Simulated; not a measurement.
# Cu3SbS4: which shell does photoemission see at 21.2 and 40.8 eV? (LDA)

The valence band of Cu3SbS4 mixes several shells. Work out by hand which one leads the spectrum's area at each photon energy.

Filled states come from the projected DOS of the program (LDA, plane waves); cross sections σ and asymmetry parameters β are those of free atoms in a Dirac–Hartree–Slater calculation. A shell's area is states × σ × angular factor, which is 1 + β·P₂(cos θ) for linear light, with θ = 30° from the polarisation and P₂ = 0.625.

**At 21.2 eV** (states counted from 11.2 eV below the zero; other shells add 4.3 to the products' sum of 68.2):

| shell | filled states a cell | cross section (Mb an electron) | β | angular factor | product | share by hand (%) | share in the simulated spectrum (%) |
| --- | --- | --- | --- | --- | --- | --- | --- |
| Cu 3d | 29.18 | 0.796 | -0.20 | 0.87 | 20.3 | 30 | 30 |
| S 3s | 1.14 | 0 | 0.00 | 1.00 | 0 | 0 | 0 |
| S 3p | 18.74 | 1.08 | 1.85 | 2.16 | 43.6 | 64 | 64 |

**At 40.8 eV** (states counted from 16.7 eV below the zero; other shells add 0.82 to the products' sum of 38):

| shell | filled states a cell | cross section (Mb an electron) | β | angular factor | product | share by hand (%) | share in the simulated spectrum (%) |
| --- | --- | --- | --- | --- | --- | --- | --- |
| Cu 3d | 29.34 | 0.999 | 0.10 | 1.06 | 31.1 | 82 | 82 |
| S 3s | 7.13 | 0.21 | 2.00 | 2.25 | 3.37 | 9 | 9 |
| S 3p | 18.87 | 0.136 | 0.09 | 1.06 | 2.72 | 7 | 7 |

S 3p leads at 21.2 eV and Cu 3d at 40.8 eV. Between the two energies σ of S 3p changes by a factor 0.13 and that of Cu 3d by 1.3, so their ratio moves 9.9-fold in favour of the second. The simulated spectrum uses the same rule on the energy-resolved DOS, so the two share columns agree within a few points.

The angular factor decides the lead at one of the energies. Only crystals where the two columns agree within 4 points and the lead is clear are worked in this form. Free-atom cross sections ignore the solid's final states, no escape depth or background enters, and the count of states a shell hangs on the projection.

Cost of the run (SCF, states at listed k-points, bands and DOS, LDA, Cu3SbS4, 8 atoms, k-mesh 6×6×6, cutoff 420 eV, dense mesh 10×10×10): 1.7 min of wall time on 2 threads of Arm Neoverse V2, shared host.
